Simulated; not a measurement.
# KCoF3: parallel and opposed starts, part 2 of 2

Aim: find out whether KCoF3 carries moments, and which collinear order costs least.

Plane-wave spin-polarised DFT; first run at PBEsol with U = 2.1 eV on Co d; each input names its own settings.

So far, largest site moment (μB): step 2 (start 1: ferro +) 2.60; step 3 (start 2: antiferro q=(1/2,1/2,1/2) +−) 2.54.

### Step 4. Run 3 (antiferro q=(0,0,1/2) +−)

Level of this step: PBEsol with U = 2.1 eV on Co d; plane-wave spin-polarised DFT, collinear, default PAW files, self-consistent single point.

The density is converged from the given moments; the state reached depends on that start.

The shells start from the occupation matrices of the lowest run so far, in the hope that the orders share one orbital state.

The cell is doubled to 10 atoms to hold this order.

This run holds the same structure in another cell (a 8.142 → 4.071 Å, b 5.757 → 4.071 Å, c 5.757 → 8.142 Å, α 60.0 → 90.0°, β 45.0 → 90.0°, γ 45.0 → 90.0°).

input.yaml reads:

```yaml
crystal:
  lattice:
    - [4.071, 0.0, 0.0]
    - [0.0, 4.071, 0.0]
    - [0.0, 0.0, 8.142]
  atoms:
    - { symbol: K, position: [0.0, 0.0, 0.0] }
    - { symbol: K, position: [0.0, 0.0, 0.5] }
    - { symbol: Co, position: [0.5, 0.5, 0.25], spin: 3.0 }
    - { symbol: Co, position: [0.5, 0.5, 0.75], spin: -3.0 }
    - { symbol: F, position: [0.0, 0.5, 0.25] }
    - { symbol: F, position: [0.0, 0.5, 0.75] }
    - { symbol: F, position: [0.5, 0.0, 0.25] }
    - { symbol: F, position: [0.5, 0.0, 0.75] }
    - { symbol: F, position: [0.5, 0.5, 0.0] }
    - { symbol: F, position: [0.5, 0.5, 0.5] }
magnetization:
  spin_polarized: true
kpoints:
  mp_grid: { grid: [8, 8, 4] }
hamiltonian:
  xc: pbesol
  hubbard:
    occupation_matrices:
      a1_more:
        matrix:
          - [0.9913, 0.0, 0.0, 0.0, 0.0]
          - [0.0, 0.998, 0.0, 0.0, 0.0]
          - [0.0, 0.0, 0.998, 0.0, 0.0]
          - [0.0, 0.0, 0.0, 0.9913, 0.0]
          - [0.0, 0.0, 0.0, 0.0, 0.998]
      a1_less:
        matrix:
          - [0.1638, 0.0662, 0.0662, 0.0, -0.1323]
          - [0.0662, 0.6599, -0.305, 0.1146, -0.305]
          - [0.0662, -0.305, 0.6599, -0.1146, -0.305]
          - [0.0, 0.1146, -0.1146, 0.1638, 0.0]
          - [-0.1323, -0.305, -0.305, 0.0, 0.6599]
    sites:
      - { site: 2, l: d, u_eff: 2.1, starting_ns: [{ spin: up, occupation_matrix: a1_more }, { spin: down, occupation_matrix: a1_less }] }
      - { site: 3, l: d, u_eff: 2.1, starting_ns: [{ spin: up, occupation_matrix: a1_less }, { spin: down, occupation_matrix: a1_more }] }
    projectors: ortho-atomic
scf:
  occupations: { method: fermi_dirac, width: 0.1 }
  lower_state_search: "off"
checkpoint:
  write: ground.run
  compress: false
  write_wavefunctions: false
  write_every: 100000
```

Launch:

```console
$ dft run input.yaml --threads 4 --pin off --max-ram 8192MiB --backend cpu --events-out ev --progress --plain --runs-dir out
```

Numbers of over 12 decimals in the logs are rounded to 6 here.

Log:

```text
[...]
Crystal: 10 atoms, lattice volume = 134.938 Å³
Basis set: ecut = 420 eV, 2699 PW (Γ)
Bands: 60, of which v1, the nominal top of the filled ones, is band 47 counted from 1 (46 counted from 0)
Symmetry: 4 space group operations
k-points: 78 of 256
[...]
Starting moments: Σ|m| = 6 μB on 2 of 10 sites
[...]
Free energy (F): -18024.584962 eV
[...]
Internal energy: -18024.584833 eV  (E = F + TS)
E sigma→0 (E₀):  -18024.584897 eV
Entropy (-TS):   -0.000129 eV (-0.013 meV/atom)
Fermi energy:    6.936260 eV
[...]
--- Specified on-site occupations, and those of the state reported ---
  electrons in the specified blocks: 14.5678 specified, 14.5384 found
[...]
Occupation matrices written to <dir>
[key lines of the parts left out:]
SCF converged after 17 iterations
Magnetization: 0.0000 μB (47.0000 up, 47.0000 down)
```

It took 33 s on 4 threads of Arm Neoverse N1, shared host; peak memory 1.2 GiB.

Site moment by atom:

| atom | site moment (μB) |
| --- | --- |
| K1 | 0.00 |
| K2 | 0.00 |
| Co3 | 2.58 |
| Co4 | -2.58 |
| F5 | 0.07 |
| F6 | -0.07 |
| F7 | 0.07 |
| F8 | -0.07 |
| F9 | 0.00 |
| F10 | 0.00 |

The run ends antiferromagnetic, with moments up to 2.58 μB, 6.48 meV an atom below the first run in free energy.

### Step 5. Run 4 (antiferro q=(0,1/2,1/2) +−)

The shells start from the occupation matrices of the lowest run so far, in the hope that the orders share one orbital state.

This order needs a doubled cell of 10 atoms.

This run holds the same structure in another cell (b 4.071 → 8.142 Å, c 8.142 → 5.757 Å, α 90.0 → 45.0°).

input.yaml, the sections that differ from step 4:

```yaml
crystal:
  lattice:
    - [4.071, 0.0, 0.0]
    - [0.0, 8.142, 0.0]
    - [0.0, 4.071, 4.071]
  atoms:
    - { symbol: K, position: [0.0, 0.0, 0.0] }
    - { symbol: K, position: [0.0, 0.5, 0.0] }
    - { symbol: Co, position: [0.5, 0.0, 0.5], spin: 3.0 }
    - { symbol: Co, position: [0.5, 0.5, 0.5], spin: -3.0 }
    - { symbol: F, position: [0.0, 0.0, 0.5] }
    - { symbol: F, position: [0.0, 0.5, 0.5] }
    - { symbol: F, position: [0.5, 0.75, 0.5] }
    - { symbol: F, position: [0.5, 0.25, 0.5] }
    - { symbol: F, position: [0.5, 0.25, 0.0] }
    - { symbol: F, position: [0.5, 0.75, 0.0] }
kpoints:
  mp_grid: { grid: [8, 4, 8] }
# magnetization, hamiltonian, scf, checkpoint: as in step 4
```

Log:

```text
[...]
Crystal: 10 atoms, lattice volume = 134.938 Å³
Basis set: ecut = 420 eV, 2665 PW (Γ)
Bands: 60, of which v1, the nominal top of the filled ones, is band 47 counted from 1 (46 counted from 0)
Symmetry: 2 space group operations
k-points: 132 of 256
[...]
Starting moments: Σ|m| = 6 μB on 2 of 10 sites
[...]
Free energy (F): -18024.645566 eV
[...]
Internal energy: -18024.645471 eV  (E = F + TS)
E sigma→0 (E₀):  -18024.645519 eV
Entropy (-TS):   -0.000095 eV (-0.010 meV/atom)
Fermi energy:    6.953676 eV
[...]
--- Specified on-site occupations, and those of the state reported ---
  electrons in the specified blocks: 14.5678 specified, 14.5561 found
[...]
Occupation matrices written to <dir>
[key lines of the parts left out:]
SCF converged after 17 iterations
Magnetization: 0.0000 μB (47.0000 up, 47.0000 down)
```

Elapsed: 54 s, on 4 threads; peak memory 1.7 GiB; 3.5 min of CPU time.

The run ends antiferromagnetic, with moments up to 2.56 μB, 12.5 meV an atom below the first run in free energy.

### Step 6. Start 5: ferro +

An open shell under U can end in several orbital states, so this order is run again from the occupation matrices of the lowest run so far.

input.yaml reads:

```yaml
crystal:
  lattice:
    - [4.071, 0.0, 0.0]
    - [0.0, 4.071, 0.0]
    - [0.0, 0.0, 4.071]
  atoms:
    - { symbol: K, position: [0.0, 0.0, 0.0] }
    - { symbol: Co, position: [0.5, 0.5, 0.5], spin: 3.0 }
    - { symbol: F, position: [0.0, 0.5, 0.5] }
    - { symbol: F, position: [0.5, 0.0, 0.5] }
    - { symbol: F, position: [0.5, 0.5, 0.0] }
magnetization:
  spin_polarized: true
kpoints:
  mp_grid: { grid: [8, 8, 8] }
hamiltonian:
  xc: pbesol
  hubbard:
    occupation_matrices:
      a1_more:
        matrix:
          - [0.9913, 0.0, 0.0, 0.0, 0.0]
          - [0.0, 0.998, 0.0, 0.0, 0.0]
          - [0.0, 0.0, 0.998, 0.0, 0.0]
          - [0.0, 0.0, 0.0, 0.9913, 0.0]
          - [0.0, 0.0, 0.0, 0.0, 0.998]
      a1_less:
        matrix:
          - [0.1638, 0.0662, 0.0662, 0.0, -0.1323]
          - [0.0662, 0.6599, -0.305, 0.1146, -0.305]
          - [0.0662, -0.305, 0.6599, -0.1146, -0.305]
          - [0.0, 0.1146, -0.1146, 0.1638, 0.0]
          - [-0.1323, -0.305, -0.305, 0.0, 0.6599]
    sites:
      - { site: 1, l: d, u_eff: 2.1, starting_ns: [{ spin: up, occupation_matrix: a1_more }, { spin: down, occupation_matrix: a1_less }] }
    projectors: ortho-atomic
scf:
  occupations: { method: fermi_dirac, width: 0.1 }
  lower_state_search: "off"
checkpoint:
  write: ground.run
  compress: false
  write_wavefunctions: false
  write_every: 100000
```

Log:

```text
[...]
Crystal: 5 atoms, lattice volume = 67.469 Å³
Basis set: ecut = 420 eV, 1357 PW (Γ)
Bands: 30, of which v1, the nominal top of the filled ones, is band 24 counted from 1 (23 counted from 0)
Symmetry: 4 space group operations
k-points: 150 of 512
[...]
Starting moments: Σ|m| = 3 μB on 1 of 5 sites
[...]
Free energy (F): -9012.260082 eV
[...]
Internal energy: -9012.259995 eV  (E = F + TS)
E sigma→0 (E₀):  -9012.260039 eV
Entropy (-TS):   -0.000087 eV (-0.017 meV/atom)
Fermi energy:    6.910572 eV
[...]
--- Specified on-site occupations, and those of the state reported ---
  electrons in the specified blocks: 7.2839 specified, 7.2598 found
[...]
Occupation matrices written to <dir>
[key lines of the parts left out:]
SCF converged after 12 iterations
Magnetization: 3.0000 μB (25.0000 up, 22.0000 down)
```

Run time: 21 s. Hardware: 4 threads; peak memory 0.74 GiB; 81 s of CPU time.

The run ends ferromagnetic, with moments up to 2.60 μB.

It ends on the same state as the earlier run of this order.

### Step 7. The states side by side

Lowest of the starts tried; no proof of the ground state. Ranking, by row:

| typed order | final state | order kept | energy over the lowest (meV an atom) | energy (meV a magnetic atom) | largest moment (μB) | net moment (μB a cell) | atoms |
| --- | --- | --- | --- | --- | --- | --- | --- |
| antiferro q=(1/2,1/2,1/2) +- | antiferromagnetic | yes | 0 | 0 | 2.54 | 0 | 10 |
| antiferro q=(0,1/2,1/2) +- | antiferromagnetic | yes | 5.534 | 27.67 | 2.557 | 0 | 10 |
| antiferro q=(0,0,1/2) +- | antiferromagnetic | yes | 11.6 | 57.97 | 2.576 | 0 | 10 |
| ferro + | ferromagnetic | yes | 18.07 | 90.37 | 2.596 | 3 | 5 |

### Step 8. Do the couplings give these energies?

Couplings from a run on the lowest state (constrained moments), for some of the shells:

| pair | distance (Å) | mean J (meV) | range within the shell (meV) |
| --- | --- | --- | --- |
| Co–Co | 4.07 | -6.68 | 0 |
| Co–Co | 5.76 | -0.0502 | 0 |
| Co–Co | 7.05 | -7.1e-4 | 0 |
| Co–Co | 8.14 | 0.108 | 0 |
| Co–Co | 9.10 | 2.6e-4 | 0 |

With E = −Σ J e·e over ordered pairs, summed pair by pair out to 9.97 Å, the orders cost (meV a magnetic atom):

| typed order | self-consistent | from the couplings |
| --- | --- | --- |
| antiferro q=(1/2,1/2,1/2) +- | 0.0 | 0.0 |
| antiferro q=(0,1/2,1/2) +- | 27.7 | 25.9 |
| antiferro q=(0,0,1/2) +- | 58.0 | 52.7 |
| ferro + | 90.4 | 80.2 |

### Step 9. Summary of results

```
lowest state found                : antiferromagnetic (typed antiferro q=(1/2,1/2,1/2) +−)
largest site moment in that state : 2.54 μB
net moment a cell in that state   : 0 μB
next state                        : antiferromagnetic, 27.7 meV a magnetic atom higher
```

**Reading.** Of the runs that finished, the antiferromagnetic state from the start «antiferro q=(1/2,1/2,1/2) +−» lies lowest, with moments up to 2.54 μB, 28 meV a magnetic atom below the next, another antiferromagnetic state. The moments on Co change by no more than 3 % between the orders, so they keep their size. The couplings rank the orders as the self-consistent runs do; the largest miss is 10.2 meV, on an order at 90.4 meV.

Caveats: Only the starts of this study were tried; further patterns, canted and longer-period orders are not in the ranking. The cell is a database entry; whether it is the phase that this substance takes at low temperature was not checked, so the results belong to this structure alone. The program's own search for lower states was off in the run that this rests on.

[Logs and program files are shortened in this print: banners, set-up blocks, solver, clock and traceback lines can be left out without a mark of their own.]

[Logs are printed without paths, hosts, clocks, repeated set-up lines and the standing remarks that a program may print on its own settings, such as how far it seeks lower states.]

[Hosts, paths, dates, database ids (printed as entryN), source tags and the programs' standing remarks are cut or masked in the printed files.]

[Where a cell is said to come from a database of computed structures, the database is the Materials Project.]
